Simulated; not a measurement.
# Preparing Li2O (Fm-3m) as a host crystal

Aim: the runs on the perfect crystal Li2O (Fm-3m) that a defect calculation needs first.

Main program and level: unnamed code; plane-wave PAW DFT, PBE; relaxation of the host's cell and atoms; PAW set soft_1, in the first sound run; inputs show where later runs differ.

**1. The starting structure**

Symmetry: Fm-3m, No. 225, cubic system. Conventional cell: a = 4.654 Å, b = 4.654 Å, c = 4.654 Å, α = 90.00°, β = 90.00°, γ = 90.00°. Nearest to Li lie 4 O at 2.02 Å. Nearest to O lie 8 Li at 2.02 Å. Farther neighbours and most contacts between anions are not listed.

**2. Host cell relaxation**

Lattice and positions are set free, within the symmetry that the program keeps.

File cell/input.yaml:

```yaml
crystal:
  lattice:
    - [0.0, 2.3268544, 2.3268544]
    - [2.3268544, 0.0, 2.3268544]
    - [2.3268544, 2.3268544, 0.0]
  atoms:
    - { symbol: Li, position: [0.75, 0.75, 0.75] }
    - { symbol: Li, position: [0.25, 0.25, 0.25] }
    - { symbol: O, position: [0.0, 0.0, 0.0] }
basis:
  ecutwfc: 420
  xc_grid: 2
hamiltonian:
  xc: pbe
  pseudopotentials: { kind: paw, paw: { folder: soft_1 } }
kpoints:
  mp_grid: { grid: [10, 10, 10] }
scf:
  occupations: { method: fixed }
  max_iter: 100
relax:
  f_tol: 0.005
  max_steps: 60
  cell: {}
output:
  forces: true
  stress: true
checkpoint:
  write: "../cell.run"
  compress: false
  write_wavefunctions: false
  write_every: 100000
```

The run is started by

```
dft run input.yaml --threads 4 --pin off --max-ram 17899MiB --backend cpu --events-out ev --progress --plain --runs-dir out
```

Numbers of over 12 decimals in the logs are rounded to 6 here.

The program printed:

```text
[... repeated set-up lines and file paths are left out, and long positions are rounded to six places ...]
Engine: dft, aarch64-unknown-linux-gnu
Pseudopotentials: kind: paw
Pseudopotential: Li, paw, valence charge 3, recommended cutoff 420 eV (normal), soft_1/Li.paw
Pseudopotential: O, paw, valence charge 6, recommended cutoff 420 eV (normal), soft_1/O.paw
Functional definition: PBE
  parameter kappa = 0.804
  parameter beta = 0.066725
  exchange = pbe_x(kappa = kappa, mu = beta*pi^2/3)
  correlation = pbe_c(beta = beta)
Crystal: 3 atoms, lattice volume = 25.196 Å³
Basis set: ecut = 420 eV, 531 PW (Γ), exchange–correlation on 48×48×48 points (8 copies of the dense FFT grid, shifted against one another)
Bands: 10, of which v1, the nominal top of the filled ones, is band 6 counted from 1 (5 counted from 0)
Symmetry: 48 space group operations
Space group: Fm-3m (ITA 225), of the structure as read, at distance tolerance 2.9e-5 Å
k-points: 47 of 1000
Non-local potential: Li, projectors of the file, l = 0: 3, l = 1: 2, l = 2: 1
Non-local potential: O, projectors of the file, l = 0: 2, l = 1: 2, l = 2: 1
PAW form: soft (Blöchl's): semilocal exchange-correlation on the pseudo side does not see the compensation charge
PAW one-centre angular grid: Li, 110 points (default); XC on 96 Gauss nodes
PAW one-centre angular grid: O, 110 points (default); XC on 64 Gauss nodes
Initial density: superposition of atomic densities (chi_scale 0.1, normalization cell, long waves kept (reshape's long-wave potential 0.00 eV rms))
Initial wavefunctions: pseudopotential atomic-orbital guess
Functional: x = pbe(κ = 0.804, μ = 0.219515), c = pbe(β = 0.066725)
SCF iter   1: F=—  HF=-979.858631 eV  |F-HF|=—  |Δ(HF+E_count)|=         —  Δρ=4.83e-2  dr2=3.97e-1  ethr=3.10e-3  ⟨swp⟩=4.2  Hψ=2440  notcnv=0  defer=70
preconditioner: auto → none  [insulator: Δε(μ)=4.855 eV  Ē_g=15.543 eV  n_scr=8 (ndim 8)  ℏωp=20.9 eV  f_vac=0.000  ε∞_Penn≈2.8]
SCF iter   2: F=—  HF=-979.824920 eV  |F-HF|=—  |Δ(HF+E_count)|=   3.37e-2  Δρ=2.42e-2  dr2=9.47e-2  ethr=3.10e-3  ⟨swp⟩=2.0  Hψ=952  notcnv=0  defer=82
SCF iter   3: F=—  HF=-979.865970 eV  |F-HF|=—  |Δ(HF+E_count)|=   4.11e-2  Δρ=1.24e-3  dr2=4.71e-4  ethr=7.89e-4  ⟨swp⟩=2.9  Hψ=740  notcnv=0  defer=82
SCF iter   4: F=—  HF=-979.866228 eV  |F-HF|=—  |Δ(HF+E_count)|=   2.59e-4  Δρ=1.45e-3  dr2=3.64e-4  ethr=3.92e-6  ⟨swp⟩=2.0  Hψ=759  notcnv=0  defer=87
SCF iter   5: F=—  HF=-979.866161 eV  |F-HF|=—  |Δ(HF+E_count)|=   6.70e-5  Δρ=2.69e-4  dr2=1.21e-5  ethr=3.03e-6  ⟨swp⟩=2.4  Hψ=665  notcnv=0  defer=67
SCF iter   6: F=—  HF=-979.866097 eV  |F-HF|=—  |Δ(HF+E_count)|=   6.44e-5  Δρ=5.68e-5  dr2=5.57e-7  ethr=1.01e-7  ⟨swp⟩=2.0  Hψ=646  notcnv=0
SCF iter   7: F=-979.866097 eV  HF=-979.866097 eV  |F-HF|=1.32e-9  |Δ(HF+E_count)|=   1.39e-8  Δρ=5.51e-6  dr2=4.71e-9  ethr=8.33e-10  ⟨swp⟩=3.9  Hψ=1333  notcnv=0
SCF 1 converged in 7 iterations: F = -979.866097 eV  dr2 = 4.71e-9
  greatest PAW one-centre occupation: 1.000 electrons in one spin orbital (limit 2), on the Li atom at site 1 (counted from 0), in its partial waves of l = 0
relax step   1: F+E_penalty+E_count = -979.86609705 eV  Δ(F+E_penalty+E_count) = +0.000e0 eV  max|allowed force component| = 2.390e-17 eV/Å  Δτ_max = 0.0000 Å  P = -1.416 GPa  Ω = 25.196 Å³  (7 SCF iters, dr2 threshold 1.00e-7 eV, accepted)
[... the SCF cycles and remarks between the steps are left out from here to the last step ...]
relax step   2: F+E_penalty+E_count = -979.86747338 eV  Δ(F+E_penalty+E_count) = -1.376e-3 eV  max|allowed force component| = 1.604e-16 eV/Å  Δτ_max = 0.0000 Å  P = -0.950 GPa  Ω = 25.046 Å³  energy of the carried Pulay correction = +2.636e-4 eV  (4 SCF iters, dr2 threshold 3.00e-7 eV, accepted)
relax step   3: F+E_penalty+E_count = -979.86888848 eV  Δ(F+E_penalty+E_count) = -1.415e-3 eV  max|allowed force component| = 6.168e-17 eV/Å  Δτ_max = 0.0000 Å  P = +0.023 GPa  Ω = 24.744 Å³  energy of the carried Pulay correction = +7.968e-4 eV  (4 SCF iters, dr2 threshold 3.00e-7 eV, accepted)
Initial wavefunctions: pseudopotential atomic-orbital guess (no wavefunctions were taken with the density)
iter 1 solved again at ethr=1.64e-7 eV; its pass at ethr=3.10e-3 eV (dr2=1.97e-5 eV) is discarded
SCF iter   1: F=—  HF=-979.868265 eV  |F-HF|=—  |Δ(HF+E_count)|=         —  Δρ=9.24e-5  dr2=3.73e-7  ethr=1.64e-7  ⟨swp⟩=2.0  Hψ=3343  notcnv=0  defer=68
SCF iter   2: F=—  HF=-979.868207 eV  |F-HF|=—  |Δ(HF+E_count)|=   5.81e-5  Δρ=4.14e-5  dr2=1.08e-7  ethr=3.11e-9  ⟨swp⟩=2.5  Hψ=703  notcnv=0  defer=3
SCF iter   3: F=—  HF=-979.868207 eV  |F-HF|=—  |Δ(HF+E_count)|=   2.37e-7  Δρ=2.36e-5  dr2=8.51e-8  ethr=9.04e-10  ⟨swp⟩=2.0  Hψ=658  notcnv=0  defer=3
SCF iter   4: F=—  HF=-979.868207 eV  |F-HF|=—  |Δ(HF+E_count)|=   1.19e-8  Δρ=2.78e-6  dr2=8.70e-10  ethr=7.09e-10  ⟨swp⟩=2.1  Hψ=605  notcnv=0  defer=4
SCF iter   5: F=—  HF=-979.868207 eV  |F-HF|=—  |Δ(HF+E_count)|=  6.49e-10  Δρ=6.58e-7  dr2=8.29e-11  ethr=7.25e-12  ⟨swp⟩=2.0  Hψ=658  notcnv=0  defer=4
SCF iter   6: F=-979.868207 eV  HF=-979.868207 eV  |F-HF|=2.05e-12  |Δ(HF+E_count)|=  2.22e-11  Δρ=1.69e-7  dr2=5.68e-12  ethr=1.00e-12  ⟨swp⟩=4.4  Hψ=1445  notcnv=0
SCF 4 converged in 6 iterations: F = -979.868207 eV  dr2 = 5.68e-12
relax step   4: F+E_penalty+E_count = -979.86820726 eV  Δ(F+E_penalty+E_count) = +6.812e-4 eV  max|allowed force component| = 6.476e-17 eV/Å  Δτ_max = 0.0000 Å  P = -0.032 GPa  Ω = 24.744 Å³  stress off target by 3.24e-2 GPa  SCF on the basis re-selected at this cell (its energy is not comparable with the rows above)  (6 SCF iters)
basis re-selected at this cell: Δ(F+E_penalty+E_count) = +6.812e-4 eV, ΔP = -0.055 GPa vs the last step (what re-selecting the basis moved, of the pressure what is left beyond the Pulay correction that the steps carried, after the strain that the cell walked [...]
SCF converged after 6 iterations
Free energy (F): -979.868207 eV
Harris-Foulkes:  -979.868207 eV  (|F-HF|=2.05e-12)
Internal energy: -979.868207 eV  (E = F + TS)
E sigma→0 (E₀):  -979.868207 eV
Fermi energy:    2.855573 eV
--- Per-component energies (eV) ---
  E_band       = -174.630700
  E_kinetic    = 204.870123
  E_local      = -582.621316  (includes V_loc(G=0)·N_el)
  E_nonlocal   = 13.771113
  E_hartree    = 192.553317
  E_xc         = -91.635009
  E_vxc        = -117.272721  (∫ρ·V_xc dr)
  E_paw        = -211.046841  (= ΣΔE_a)
  E_vpaw       = -78.485953  (= ΣTr[D̂ρ^β])
  E_aug_tail   = 0.001373  (compensation charges beyond the density's cutoff)
  E_ewald      = -505.760967
  E_smearing   = -0.000000  (= −TS)
  E_closure    = 0.000000  (closes the sum)
  Σ components = -979.868207   (vs F -979.868207, Δ=0.00e0)
--- Forces (eV/Å), atoms counted from 1 ---
  atom   1  Li    -0.00000000     0.00000000    -0.00000000
  atom   2  Li    -0.00000000    -0.00000000     0.00000000
  atom   3  O      0.00000000     0.00000000     0.00000000
  max |Σ_I F_I| component: 3.70e-17 eV/Å
--- Stress (GPa, compression-positive) ---
       -0.032363      -0.000000      -0.000000
       -0.000000      -0.032363       0.000000
       -0.000000       0.000000      -0.032363
  P = ⅓ Tr σ = -0.0324 GPa (-0.324 kbar)
--- Relaxed structure (3 steps of the walk, 3 accepted, 1 SCFs on fresh bases) ---
  F+E_penalty+E_count = -979.86820726 eV   max|allowed force component| = 6.476e-17 eV/Å   (the final SCF, on the basis selected at the relaxed cell)
  cell:  # Å, volume = 24.7439 Å³
    - [0, 2.312841, 2.312841]
    - [2.312841, 0, 2.312841]
    - [2.312841, 2.312841, 0]
  atoms:
    - { symbol: Li, position: [0.750000, 0.750000, 0.750000] }
    - { symbol: Li, position: [0.25, 0.25, 0.25] }
    - { symbol: O, position: [0, 0, 0] }
```

The job ended after 1.6 s (4 threads of Arm Neoverse V2, shared host; peak memory 0.26 GiB; 3.5 s of CPU time).

The steps of the relaxation:

| step | energy less that of the first step (eV) | largest force component (eV/Å) | pressure (GPa) | volume (Å³) |
| --- | --- | --- | --- | --- |
| 1 | 0.0000 | 0.0000 | -1.42 | 25.20 |
| 2 | -0.0014 | 0.0000 | -0.95 | 25.05 |
| 3 | -0.0028 | 0.0000 | 0.02 | 24.74 |
| 4* | -0.0021 | 0.0000 | -0.03 | 24.74 |

Relaxation steps marked * repeat the geometry before them on a plane-wave basis chosen anew for their cell, so energy and pressure can jump there.

The run keeps the 48 symmetry operations that it works with, so distortions that break them were not tested.

| conventional cell, symmetrised | before | after | change |
| --- | --- | --- | --- |
| a (Å) | 4.654 | 4.626 | -0.6 % |
| b (Å) | 4.654 | 4.626 | -0.6 % |
| c (Å) | 4.654 | 4.626 | -0.6 % |
| volume (Å³/atom) | 8.40 | 8.25 | -1.8 % |

The relaxed structure:

```
Li O
1.0
     0.00000    2.31284    2.31284
     2.31284    0.00000    2.31284
     2.31284    2.31284    0.00000
Li O
2 1
Direct
  0.75000 0.75000 0.75000
  0.25000 0.25000 0.25000
  0.00000 0.00000 0.00000
```

Numbers from this step:

```
pressure : -0.03236 GPa
```

The relaxation ends with a pressure of -0.03 GPa.

**3. Defect free supercell relaxed in its symmetry**

This cell, the one that will hold the defects, is built from the relaxed host. Symmetry fixes every atom, so this run gives the energy of the symmetric cell at the supercell's k-points, the reference for the test of stability.

This step: plane-wave PAW DFT, PBE; relaxation of the defect-free supercell in its symmetry; PAW set soft_1.

System of this step: Li2O (Fm-3m). The cell holds 48 atoms: 32 Li and 16 O. Its edges and angles: a = 8.012 Å, b = 8.012 Å, c = 8.012 Å, α = 109.5°, β = 109.5°, γ = 109.5°.

File pristine.symmetric/input.yaml:

```yaml
crystal:
  lattice:
    - [-4.6256827137, 4.6256827137, 4.6256827137]
    - [4.6256827137, -4.6256827137, 4.6256827137]
    - [4.6256827137, 4.6256827137, -4.6256827137]
  atoms:
    - { symbol: Li, position: [0.0, 0.0, 0.25] }
    - { symbol: Li, position: [0.0, 0.25, 0.0] }
    - { symbol: Li, position: [0.0, 0.5, 0.75] }
    - { symbol: Li, position: [0.0, 0.75, 0.5] }
    - { symbol: Li, position: [0.25, 0.0, 0.0] }
    - { symbol: Li, position: [0.25, 0.25, 0.75] }
    - { symbol: Li, position: [0.25, 0.5, 0.5] }
    - { symbol: Li, position: [0.25, 0.75, 0.25] }
    - { symbol: Li, position: [0.5, 0.0, 0.75] }
    - { symbol: Li, position: [0.5, 0.25, 0.5] }
    - { symbol: Li, position: [0.5, 0.5, 0.25] }
    - { symbol: Li, position: [0.5, 0.75, 0.0] }
    - { symbol: Li, position: [0.75, 0.0, 0.5] }
    - { symbol: Li, position: [0.75, 0.25, 0.25] }
    - { symbol: Li, position: [0.75, 0.5, 0.0] }
    - { symbol: Li, position: [0.75, 0.75, 0.75] }
    - { symbol: Li, position: [0.0, 0.0, 0.75] }
    - { symbol: Li, position: [0.0, 0.25, 0.5] }
    - { symbol: Li, position: [0.0, 0.5, 0.25] }
    - { symbol: Li, position: [0.0, 0.75, 0.0] }
    - { symbol: Li, position: [0.25, 0.0, 0.5] }
    - { symbol: Li, position: [0.25, 0.25, 0.25] }
    - { symbol: Li, position: [0.25, 0.5, 0.0] }
    - { symbol: Li, position: [0.25, 0.75, 0.75] }
    - { symbol: Li, position: [0.5, 0.0, 0.25] }
    - { symbol: Li, position: [0.5, 0.25, 0.0] }
    - { symbol: Li, position: [0.5, 0.5, 0.75] }
    - { symbol: Li, position: [0.5, 0.75, 0.5] }
    - { symbol: Li, position: [0.75, 0.0, 0.0] }
    - { symbol: Li, position: [0.75, 0.25, 0.75] }
    - { symbol: Li, position: [0.75, 0.5, 0.5] }
    - { symbol: Li, position: [0.75, 0.75, 0.25] }
    - { symbol: O, position: [0.0, 0.0, 0.0] }
    - { symbol: O, position: [0.0, 0.25, 0.75] }
    - { symbol: O, position: [0.0, 0.5, 0.5] }
    - { symbol: O, position: [0.0, 0.75, 0.25] }
    - { symbol: O, position: [0.25, 0.0, 0.75] }
    - { symbol: O, position: [0.25, 0.25, 0.5] }
    - { symbol: O, position: [0.25, 0.5, 0.25] }
    - { symbol: O, position: [0.25, 0.75, 0.0] }
    - { symbol: O, position: [0.5, 0.0, 0.5] }
    - { symbol: O, position: [0.5, 0.25, 0.25] }
    - { symbol: O, position: [0.5, 0.5, 0.0] }
    - { symbol: O, position: [0.5, 0.75, 0.75] }
    - { symbol: O, position: [0.75, 0.0, 0.25] }
    - { symbol: O, position: [0.75, 0.25, 0.0] }
    - { symbol: O, position: [0.75, 0.5, 0.75] }
    - { symbol: O, position: [0.75, 0.75, 0.5] }
basis:
  ecutwfc: 420
  xc_grid: 2
hamiltonian:
  xc: pbe
  pseudopotentials: { kind: paw, paw: { folder: soft_1 } }
kpoints:
  mp_grid: { grid: [1, 1, 1] }
scf:
  occupations: { method: fermi_dirac, width: 0.01 }
  max_iter: 100
  lower_state_search: "off"
output:
  forces: true
relax:
  f_tol: 0.015
  max_steps: 60
  escape_saddle: false
checkpoint:
  write: "../pristine.symmetric.run"
  compress: false
  write_wavefunctions: false
  write_every: 100000
```

The program printed:

```text
[...]
Crystal: 48 atoms, lattice volume = 395.902 Å³
Basis set: ecut = 420 eV, 7803 PW (Γ), exchange–correlation on 108×108×108 points (8 copies of the dense FFT grid, shifted against one another)
Bands: 144, of which v1, the nominal top of the filled ones, is band 96 counted from 1 (95 counted from 0)
Symmetry: 768 space group operations
[...]
k-points: 1
[...]
SCF iter   1: F=—  HF=-15677.407680 eV  |F-HF|=—  |Δ(HF+E_count)|=         —  Δρ=4.88e-2  dr2=6.64e0  ethr=3.10e-3  ⟨swp⟩=5.0  Hψ=568  notcnv=0  defer=7
[...]
SCF iter   8: F=-15677.391419 eV  HF=-15677.391419 eV  |F-HF|=7.19e-10  |Δ(HF+E_count)|=   7.18e-8  Δρ=7.80e-7  dr2=2.01e-9  ethr=5.21e-11  ⟨swp⟩=3.0  Hψ=340  notcnv=0
SCF 1 converged in 8 iterations: F = -15677.391419 eV  dr2 = 2.01e-9
[...]
relax step   1: F+E_penalty+E_count = -15677.39141950 eV  Δ(F+E_penalty+E_count) = +0.000e0 eV  max|allowed force component| = 6.922e-24 eV/Å  Δτ_max = 0.0000 Å  (8 SCF iters, accepted)
SCF converged after 8 iterations
Free energy (F): -15677.391419 eV
[...]
Internal energy: -15677.391419 eV  (E = F + TS)
E sigma→0 (E₀):  -15677.391419 eV
Fermi energy:    5.376818 eV
[...]
--- Relaxed structure (1 steps of the walk, 1 accepted, 0 SCFs on fresh bases) ---
  F+E_penalty+E_count = -15677.39141950 eV   max|allowed force component| = 6.922e-24 eV/Å
  atoms:
    - { symbol: Li, position: [0.0, 0.0, 0.25] }
    - { symbol: Li, position: [0.0, 0.25, 0.0] }
    - { symbol: Li, position: [0.0, 0.500000, 0.750000] }
    - { symbol: Li, position: [0.0, 0.750000, 0.500000] }
    - { symbol: Li, position: [0.25, 0.0, 0.0] }
    - { symbol: Li, position: [0.250000, 0.250000, 0.750000] }
    - { symbol: Li, position: [0.25, 0.5, 0.5] }
    - { symbol: Li, position: [0.250000, 0.750000, 0.250000] }
    - { symbol: Li, position: [0.500000, 0.0, 0.750000] }
    - { symbol: Li, position: [0.5, 0.25, 0.5] }
    - { symbol: Li, position: [0.5, 0.5, 0.25] }
    - { symbol: Li, position: [0.500000, 0.750000, 0.0] }
    - { symbol: Li, position: [0.750000, 0.0, 0.500000] }
    - { symbol: Li, position: [0.750000, 0.250000, 0.250000] }
    - { symbol: Li, position: [0.750000, 0.500000, 0.0] }
    - { symbol: Li, position: [0.750000, 0.750000, 0.750000] }
    - { symbol: Li, position: [0.0, 0.0, 0.750000] }
    - { symbol: Li, position: [0.0, 0.250000, 0.5] }
    - { symbol: Li, position: [0.0, 0.5, 0.250000] }
    - { symbol: Li, position: [0.0, 0.750000, 0.0] }
    - { symbol: Li, position: [0.250000, 0.0, 0.5] }
    - { symbol: Li, position: [0.25, 0.25, 0.25] }
    - { symbol: Li, position: [0.250000, 0.5, 0.0] }
    - { symbol: Li, position: [0.25, 0.750000, 0.750000] }
    - { symbol: Li, position: [0.5, 0.0, 0.250000] }
    - { symbol: Li, position: [0.5, 0.250000, 0.0] }
    - { symbol: Li, position: [0.5, 0.5, 0.750000] }
    - { symbol: Li, position: [0.500000, 0.750000, 0.5] }
    - { symbol: Li, position: [0.750000, 0.0, 0.0] }
    - { symbol: Li, position: [0.750000, 0.25, 0.750000] }
    - { symbol: Li, position: [0.750000, 0.500000, 0.5] }
    - { symbol: Li, position: [0.750000, 0.750000, 0.25] }
    - { symbol: O, position: [0.0, 0.0, 0.0] }
    - { symbol: O, position: [0.0, 0.25, 0.75] }
    - { symbol: O, position: [0.0, 0.5, 0.5] }
    - { symbol: O, position: [0.0, 0.75, 0.25] }
    - { symbol: O, position: [0.25, 0.0, 0.75] }
    - { symbol: O, position: [0.25, 0.25, 0.5] }
    - { symbol: O, position: [0.25, 0.5, 0.25] }
    - { symbol: O, position: [0.25, 0.75, 0.0] }
    - { symbol: O, position: [0.5, 0.0, 0.5] }
    - { symbol: O, position: [0.5, 0.25, 0.25] }
    - { symbol: O, position: [0.5, 0.5, 0.0] }
    - { symbol: O, position: [0.5, 0.75, 0.75] }
    - { symbol: O, position: [0.75, 0.0, 0.25] }
    - { symbol: O, position: [0.75, 0.25, 0.0] }
    - { symbol: O, position: [0.75, 0.5, 0.75] }
    - { symbol: O, position: [0.75, 0.75, 0.5] }
```

Wall time 1.2 s (4 threads); peak memory 0.48 GiB; 3.7 s of CPU time.

The forces vanish from the start, and no atom moves.

(Part 1 of 2 ends here.)

[Logs are printed without paths, hosts, clocks, repeated set-up lines and the standing remarks that a program may print on its own settings, such as how far it seeks lower states.]

[Hosts, paths, dates, database ids (printed as entryN), source tags and the programs' standing remarks are cut or masked in the printed files.]

[Runs of the host that timed out are not shown.]

[For some hosts the program warned that the k-mesh of the response run may be too coarse for force constants and the static dielectric constant; such warnings are not always shown.]
